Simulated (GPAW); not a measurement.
# Optical response of SnO (Romarchite)

Aim: the dielectric function of SnO (Romarchite), and the optical constants that follow from it.

Calculated with GPAW 26.7.0; DFT, PBE, plane-wave PAW (GPAW data sets), scalar-relativistic, RPA, optical limit.

## (1) Set-up

It takes space group P4/nmm (No. 129, tetragonal). Conventional cell: a = 3.799 Å, b = 3.799 Å, c = 4.841 Å, α = 90.00°, β = 90.00°, γ = 90.00°. Nearest to Sn lie 4 O at 2.22 Å. Nearest to O lie 4 Sn at 2.22 Å. Farther neighbours and most contacts between anions are not listed.

Coordinates:

```
Sn O
1.0
     3.79860    0.00000    0.00000
     0.00000    3.79860    0.00000
     0.00000    0.00000    4.84080
Sn O
2 2
Direct
  0.00000 0.50000 0.76310
  0.50000 0.00000 0.23690
  0.50000 0.50000 0.00000
  0.00000 0.00000 0.00000
```

## (2) Ground state

First the ground state: is it a metal or has it a gap?

This step: DFT, PBE, plane-wave PAW (GPAW data sets), scalar-relativistic, ground state (GPAW 26.7.0).

gs.py reads:

```python
from ase import Atoms
from ase.dft.bandgap import bandgap
from gpaw import GPAW, PW, FermiDirac

atoms = Atoms(['Sn', 'Sn', 'O', 'O'],
              cell=[[3.798600000000, 0.000000000000, 0.000000000000],
                    [0.000000000000, 3.798600000000, 0.000000000000],
                    [0.000000000000, 0.000000000000, 4.840800000000]],
              scaled_positions=[[0.000000000000, 0.500000000000, 0.763100000000],
                                [0.500000000000, 0.000000000000, 0.236900000000],
                                [0.500000000000, 0.500000000000, 0.000000000000],
                                [0.000000000000, 0.000000000000, 0.000000000000]],
              pbc=[True, True, True])
atoms.calc = GPAW(mode=PW(500), xc='PBE', kpts={'size': (6, 6, 5), 'gamma': True},
                  occupations=FermiDirac(0.05), maxiter=150, txt='gs.txt')
print('energy (eV)', atoms.get_potential_energy())
print('Fermi level (eV)', atoms.calc.get_fermi_level())
print('valence electrons', atoms.calc.get_number_of_electrons())
print('gap (eV)', bandgap(atoms.calc, output=None)[0])
print('direct gap (eV)', bandgap(atoms.calc, direct=True, output=None)[0])
atoms.calc.write('gs.gpw')
```

The run is started by

```bash
$ OMP_NUM_THREADS=1 python gs.py
```

Numbers of over 12 decimals in the logs are rounded to 6 here.

What it wrote:

```text
__  _  _
 | _ |_)|_||  |
 |__||  | ||/\| - 26.7.0

Versions:
  Python: 3.12.14
  ASE:    3.29.0
  Numpy:  2.5.5
  Scipy:  1.18.1
  Libxc:  7.0.0

Input parameters:
  mode=PW(ecut=500.0),
  kpts=MonkhorstPack(size=(6, 6, 5), gamma=True),
  maxiter=150,
  occupations=Occupations(name='fermi-dirac', width=0.05, fixmagmom=False),
  xc=XC(name='PBE')

Diagonalizing LCAO Hamiltonian
Converting LCAO to pw mode
   .--------.
  /|        |
 *Sn        |
 | |        |
 | |        |
 | |        |
 | .--------.
 |/  Sn    /
 O--------*

Atoms  # Å, Bohr magnetons
|   | symbol |        x |        y |        z |    initial magnetic moments |
| 0 |     Sn | 0.000000 | 1.899300 | 3.694014 | ( 0.0000,  0.0000,  0.0000) |
| 1 |     Sn | 1.899300 | 0.000000 | 1.146786 | ( 0.0000,  0.0000,  0.0000) |
| 2 |      O | 1.899300 | 1.899300 | 0.000000 | ( 0.0000,  0.0000,  0.0000) |
| 3 |      O | 0.000000 | 0.000000 | 0.000000 | ( 0.0000,  0.0000,  0.0000) |

Unit cell  # Å
| periodic |        x |        y |        z |  lengths |    angles |
|      yes | 3.798600 | 0.000000 | 0.000000 | 3.798600 | 90.000000 |
|      yes | 0.000000 | 3.798600 | 0.000000 | 3.798600 | 90.000000 |
|      yes | 0.000000 | 0.000000 | 4.840800 | 4.840800 | 90.000000 |

Number of symmetries: 8
Symmetry operations  # r_c * U_cc + t_c -> r_c
|   | kind |            matrix            |
| 0 |  E   |  1, 0, 0,  0, 1, 0,  0, 0, 1 |
| 1 |  σ   |  1, 0, 0,  0,-1, 0,  0, 0, 1 |
| 2 |  C2  |  0, 1, 0,  1, 0, 0,  0, 0,-1 |
| 3 |  S4  |  0, 1, 0, -1, 0, 0,  0, 0,-1 |
| 4 |  S4  |  0,-1, 0,  1, 0, 0,  0, 0,-1 |
| 5 |  C2  |  0,-1, 0, -1, 0, 0,  0, 0,-1 |
| 6 |  σ   | -1, 0, 0,  0, 1, 0,  0, 0, 1 |
| 7 |  C2  | -1, 0, 0,  0,-1, 0,  0, 0, 1 |

BZ-sampling:
  Number of BZ points: 180
  Number of IBZ points: 30

  Monkhorst-Pack size: [6, 6, 5]
  Monkhorst-Pack shift: [0.083333, 0.083333, 0.0]

K-points  # in reciprocal-cell coordinates
|     |                                coordinates |     weight |
|   0 | (  0.00000000,   0.00000000,   0.00000000) | 0.00555556 |
|   1 | (  0.00000000,   0.00000000,   0.20000000) | 0.01111111 |
|   2 | (  0.00000000,   0.00000000,   0.40000000) | 0.01111111 |
|   3 | (  0.16666667,   0.00000000,   0.00000000) | 0.02222222 |
|   4 | (  0.16666667,   0.00000000,   0.20000000) | 0.04444444 |
|   5 | (  0.16666667,   0.00000000,   0.40000000) | 0.04444444 |
|   6 | (  0.16666667,   0.16666667,   0.00000000) | 0.02222222 |
|   7 | (  0.16666667,   0.16666667,   0.20000000) | 0.04444444 |
|   8 | (  0.16666667,   0.16666667,   0.40000000) | 0.04444444 |
|   9 | (  0.33333333,   0.00000000,   0.00000000) | 0.02222222 |
| ... |                                            |            |
|  29 | (  0.50000000,   0.50000000,   0.40000000) | 0.01111111 |

Plane wave coefficients: 1792
Cutoff: 500.0 eV

Spin-components: 1 (collinear spins)
Bands:           26
Projectors:      22
Spin-degeneracy: 2
Datatype:        complex128

Parallelization:
  kpt:    1
  domain: 1
  band:   1

Density:
  Valence electrons: 40.0
  Components: 1
  Grid points: [20 20 25]
  Charge: 0.0  # |e|

Potential:
  Grid points: [20 20 25]

species:
  Sn:
    name:    Tin
    id:
    Z:       50.0
    valence: 14
    core:    36
    charge:  0.0  # [|e|]
    compensation charges:
      type: gauss
      rc: 0.38  # [Å]
      lmax: 2
    cutoffs:
      filter: 2.23  # [Å]
      core: 2.35  # [Å]
    projectors
    | kind |    occ | energy [eV] | rcut [Å] |
    |   5s |  2.000 |     -10.538 |    1.201 |
    |   5p |  2.000 |      -3.696 |    1.270 |
    |   4d | 10.000 |     -25.845 |    1.185 |
    |    s |        |      16.674 |    1.201 |
    |    p |        |      23.515 |    1.270 |
    |    d |        |       1.367 |    1.185 |

    Using partial waves for Sn as LCAO basis

  O:
    name:    Oxygen
    id:
    Z:       8.0
    valence: 6
    core:    2
    charge:  0.0  # [|e|]
    compensation charges:
      type: gauss
      rc: 0.21  # [Å]
      lmax: 2
    cutoffs:
      filter: 1.17  # [Å]
      core: 0.83  # [Å]
    projectors
    | kind |    occ | energy [eV] | rcut [Å] |
    |   2s |  2.000 |     -23.961 |    0.688 |
    |   2p |  4.000 |      -9.029 |    0.598 |
    |    s |        |       3.251 |    0.688 |
    |    p |        |      18.182 |    0.598 |
    |    d |        |       0.000 |    0.619 |

    Using partial waves for O as LCAO basis

Reference energy: -340103.091216  # eV

eigensolver:
  PPCG
  Converge bands: occupied
  niter=2

density mixing:
  MSR1-Mixer
  Pratt-step length: 0.05
  Maximum mixing coefficient: 0.75
  Old densities: 10
  SVD Regularization: 0.005
  Good broyden scale: 1.0
  Trust region scale: 1.0
  Backstep threshold: 4.0
  History deletion threshold: 6.0
  Fourier metric: weight=20.0, sigma=0.015

occupation numbers:
  Fermi-Dirac:
    width: 0.0500  # eV

poisson solver:
  ecut: 4000.0  # eV

xc functional:
  name: PBE with 2 nearest neighbor stencil

convergence criteria:
- Maximum [total energy] change in last 3 cyles: 0.0005 eV / valence electron
- Maximum integral of absolute [dens]ity change: 0.0001 electrons / valence electron
- Maximum integral of absolute [eigenst]ate change: 4e-08 eV^2 / valence electron
maximum number of iterations: 150

SCF iterations
|iter     |      energy | eigst |  dens |
|iter:   1||  -25.792377 | +0.09 |       |
|iter:   2||  -24.833521 | -1.32 | -1.02 |
|iter:   3||  -22.755588 | -0.67 | -1.07 |
|iter:   4||  -22.734397 | -2.63 | -1.55 |
|iter:   5||  -22.733626 | -2.85 | -1.79 |
|iter:   6||  -22.734259c| -4.15 | -2.61 |
|iter:   7||  -22.734359c| -5.48 | -3.20 |
|iter:   8||  -22.734367c| -6.42 | -3.74 |
|iter:   9||  -22.734368c| -8.07c| -4.75c|

Converged in 9 steps
SCF loop duration: 16.607 s (1.845 s/step)
Energy contributions relative to reference atoms: (reference = -340103.091216)

Energy contributions:
  Kinetic:          33.860148
  Coulomb:         -31.033637
  Zero:             -0.148109
  External:          0.000000
  Xc:              -25.411827
  Entropy:          -0.001884
  Spinorbit:         0.000000
  ----------------------------
  Free energy:     -22.735310
  Extrapolated:    -22.734368

dipole moment: (-23.469051, -23.469051, -27.274239)  # |e|*Ang

Fermi level: 6.948
Eigenvalues  # (at kpt = [0.000, 0.000, 0.000])
| band index |      eig [eV] | occ [0-2] |
|          0 |       -15.186 |     2.000 |
|        ... |               |           |
|         12 |        -0.836 |     2.000 |
|         13 |         0.198 |     2.000 |
|         14 |         0.495 |     2.000 |
|         15 |         0.495 |     2.000 |
|         16 |         3.315 |     2.000 |
|         17 |         3.635 |     2.000 |
|         18 |         3.635 |     2.000 |
|         19 |         6.919 |     1.280 |
|         20 |         8.972 |     0.000 |
|         21 |        11.212 |     0.000 |
|         22 |        11.595 |     0.000 |
|         23 |        11.595 |     0.000 |
|         24 |        12.607 |     0.000 |
|         25 |        12.607 |     0.000 |

Gap: 0.055 eV
Transition (v -> c):
  (s=0, k=0, n=19, [0.00, 0.00, 0.00]) -> (s=0, k=27, n=20, [0.50, 0.50, 0.00])
Direct/indirect transitions are different
Direct gap: 1.970 eV
Transition at: (s=0, k=27, n=19, [0.50, 0.50, 0.00])

--- standard output ---
energy (eV) -22.734368
Fermi level (eV) 6.948059
valence electrons 40.0
gap (eV) 0.054813
direct gap (eV) 1.969511
```

Elapsed: 18 s, on 1 thread of Arm Neoverse V1, shared host; peak memory 0.17 GiB.

Numbers from this step:

```
energy       : -22.73 eV
Fermi energy : 6.948 eV
electrons    : 40
```

The gap, 0.05 eV, is so small that the occupations stay smeared, and the carriers that the smearing makes get a Drude term.

## (3) Bands for the response

The response needs many more empty bands than the density does.

This step: DFT, PBE, plane-wave PAW (GPAW data sets), scalar-relativistic, bands at fixed density (GPAW 26.7.0).

nscf.py reads:

```python
from ase.dft.bandgap import bandgap
from gpaw import GPAW, FermiDirac

calc = GPAW('gs.gpw').fixed_density(kpts={'size': (8, 8, 7), 'gamma': True}, nbands=60, convergence={'bands': 54},
                                    occupations=FermiDirac(0.05), txt='nscf.txt')
print('gap (eV)', bandgap(calc, output=None)[0])
print('direct gap (eV)', bandgap(calc, direct=True, output=None)[0])
print('top band over the Fermi level (eV)', min(calc.get_eigenvalues(kpt=k)[53] for k in range(len(calc.get_ibz_k_points()))) - calc.get_fermi_level())
calc.write('full.gpw', mode='all')
```

The run is started by

```bash
$ OMP_NUM_THREADS=1 python nscf.py
```

What it wrote:

```text
Diagonalizing LCAO Hamiltonian
Converting LCAO to pw mode
convergence criteria:
- Maximum integral of absolute [eigenst]ate change: 4e-08 eV^2 / valence electron
maximum number of iterations: 150

SCF iterations
|iter     |      energy | eigst |  dens |
|iter:   1||             | +3.39 |       |
|iter:   2||             | +2.12 |       |
|iter:   3||             | +1.02 |       |
|iter:   4||             | -0.18 |       |
|iter:   5||             | -1.00 |       |
|iter:   6||             | -1.93 |       |
|iter:   7||             | -2.68 |       |
|iter:   8||             | -3.59 |       |
|iter:   9||             | -4.31 |       |
|iter:  10||             | -5.17 |       |
|iter:  11||             | -5.86 |       |
|iter:  12||             | -6.63 |       |
|iter:  13||             | -7.16 |       |
|iter:  14||             | -7.66c|       |
SCF steps: 14
  __  _  _
 | _ |_)|_||  |
 |__||  | ||/\| - 26.7.0

Versions:
  Python: 3.12.14
  ASE:    3.29.0
  Numpy:  2.5.5
  Scipy:  1.18.1
  Libxc:  7.0.0

Input parameters:
  mode=PW(ecut=500.0),
  convergence={'bands': 54},
  gpts=array([20, 20, 25]),
  kpts=MonkhorstPack(size=(8, 8, 7), gamma=True),
  maxiter=150,
  nbands=60,
  occupations=Occupations(name='fermi-dirac', width=0.05, fixmagmom=False),
  parallel={},
  xc=XC(name='PBE')

--- standard output ---
gap (eV) 0.054813
direct gap (eV) 1.969511
top band over the Fermi level (eV) 26.034079
```

Run time: 1.9 min. Hardware: 1 thread; peak memory 0.28 GiB.

(Part 1 of 2 ends here.)

[Machine, clock and banner lines and Python warnings are left out of the logs.]

[Logs are printed without paths, hosts, clocks, repeated set-up lines and the standing remarks that a program may print on its own settings, such as how far it seeks lower states.]

[Hosts, paths, dates, database ids (printed as entryN), source tags and the programs' standing remarks are cut or masked in the printed files.]
